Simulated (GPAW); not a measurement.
# A resonance of the S K edge of NaYS2 (R-3m) against bond length

The cell was scaled uniformly, with the atoms at fixed fractional places, and the S K spectrum of atom 2 (3 Y at 2.74 Å and 3 Na at 2.91 Å (distorted octahedral, site symmetry 3m) at V × 1) was computed each time (GPAW, LDA, full core hole (charged cell), 12-atom cell with 6.9 Å between holes, 3×3×3 k points, dipole transitions, Gaussian full width 0.9 eV up to 4 eV, rising linearly to 3.5 eV at 25 eV). One of the maxima over 12 eV that can be followed through the series is drawn at random; its energy counts from each run's own zero, the lowest empty level, and is refined by a parabola through three grid points.

| volume | nearest distance R (Å) | maximum (eV) |
| --- | --- | --- |
| V × 0.91 | 2.655 | 16.26 |
| V × 0.94 | 2.683 | 15.87 |
| V × 1 | 2.739 | ? |
| V × 1.06 | 2.793 | 14.53 |

A scattering resonance should follow E = a + b/R². Fit this to the given rows and predict the maximum at V × 1.

With x = 1/R²: 0.14186, 0.13892 and 0.12819 Å⁻², mean 0.13632; the mean of E is 15.553 eV. Σ(x − x̄)(E − Ē) = 0.01306 and Σ(x − x̄)² = 0.0001035, so b = 126.1 eV Å² and a = 15.553 − 126.1 × 0.13632 = -1.64 eV. The line passes the given rows within 0.01 eV. At R = 2.739 Å, x = 0.13330 and E = 15.17 eV. The run gives 15.16 eV: the interpolation misses by +0.01 eV, against a total move of 1.73 eV over the series. The offset a shouldn't be read as the rule's energy origin: the zero itself moves with volume. Over so small a range of R any smooth trend fits this form. The mesh is coarse (0.37 Å⁻¹ between points), so small maxima may be mesh ripples. Lifetime broadening is put in by hand, and intensities beyond about 20 eV depend on it and on the partial waves.

Wall times in the study that this comes from, which may hold more runs than are used here (GPAW, LDA, NaYS2, cutoff 500 eV), all on 2 MPI ranks of Arm Neoverse V1, shared host:

| run | atoms | k-mesh | spectrum's k-mesh | empty bands | core hole | wall time |
| --- | --- | --- | --- | --- | --- | --- |
| SCF | 4 | 7×7×7 | – | – | – | 2.4 min |
| core-level spectrum | 12 | 2×2×2 | 3×3×3 | 178 | FCH | 7.7 min |
| core-level spectrum | 12 | 2×2×2 | 3×3×3 | 164 | FCH | 6.7 min |
| core-level spectrum | 12 | 2×2×2 | 3×3×3 | 168 | FCH | 6.8 min |
| core-level spectrum | 12 | 2×2×2 | 3×3×3 | 188 | FCH | 9 min |

[Hosts, paths, dates, database ids (printed as entryN), source tags and the programs' standing remarks are cut or masked in the printed files.]

[Lists of maxima count a maximum above −3 eV only where it reaches 4 % of the highest in the window and stands out from its surroundings by 2 % of it (1.5 % where it reaches 55 %); shoulders and weaker maxima are passed over, and of the rest the first, up to two pre-edge ones and the few strongest are named.]
